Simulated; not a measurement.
All by the program, PBE, independent particles, with spin-orbit coupling, without spin polarisation; meshes and broadenings differ.

Task: Order these by least direct gap, lowest first.
A. PbSe (Fm-3m), 28.7 Å³ an atom
B. SnSe2 (P-3m1), 25.7 Å³ an atom
C. CaSe (Fm-3m), 25.8 Å³ an atom
D. ZrSe2 (P-3m1), 25.8 Å³ an atom

Result: A (0.20 eV), D (0.91 eV), B (1.06 eV), C (2.85 eV).

For reference: ZrSe2, least direct gap 0.91 eV, ε∞ = 16.40 along the first axis, strongest peak along the first axis at 1.91 eV; SnSe2, least direct gap 1.06 eV, ε∞ = 11.79 along the first axis, strongest peak along the first axis at 3.85 eV; PbSe, least direct gap 0.20 eV, ε∞ = 39.71 along the first axis, strongest peak along the first axis at 2.29 eV; CaSe, least direct gap 2.85 eV, ε∞ = 6.15 along the first axis, strongest peak along the first axis at 5.61 eV.

Measured cost of this study's runs, whether or not they are used above (cutoff 420 eV), on shared hosts:

| run | level | formula | atoms | k-mesh | dense mesh | hardware | wall time |
| --- | --- | --- | --- | --- | --- | --- | --- |
| SCF and bands | PBE | ZrSe2 | 3 | 7×7×4 | – | 4 threads of Intel Xeon Platinum 8259CL at 2.50GHz (Skylake/Cascade Lake) | 2 s |
| SCF and optical response | PBE, spin-orbit | ZrSe2 | 3 | 7×7×4 | 9×9×4 | 4 threads of Intel Xeon Platinum 8259CL at 2.50GHz (Skylake/Cascade Lake) | 12 min |
| SCF and bands | PBE | SnSe2 | 3 | 7×7×4 | – | 4 threads of AMD EPYC 9R45 (Zen 5) | 0.77 s |
| SCF and optical response | PBE, spin-orbit | SnSe2 | 3 | 7×7×4 | 9×9×4 | 4 threads of AMD EPYC 9R45 (Zen 5) | 4.4 min |
| SCF and bands | PBE | PbSe | 2 | 6×6×6 | – | 4 threads of Intel Xeon Platinum 8259CL at 2.50GHz (Skylake/Cascade Lake) | 6.2 s |
| SCF and optical response | PBE, spin-orbit | PbSe | 2 | 6×6×6 | 8×8×8 | 4 threads of Intel Xeon Platinum 8259CL at 2.50GHz (Skylake/Cascade Lake) | 44 s |
| SCF and bands | PBE | CaSe | 2 | 7×7×7 | – | 4 threads of AMD EPYC 9R45 (Zen 5) | 5 s |
| SCF and optical response | PBE, spin-orbit | CaSe | 2 | 7×7×7 | 8×8×8 | 4 threads of AMD EPYC 9R45 (Zen 5) | 14 s |
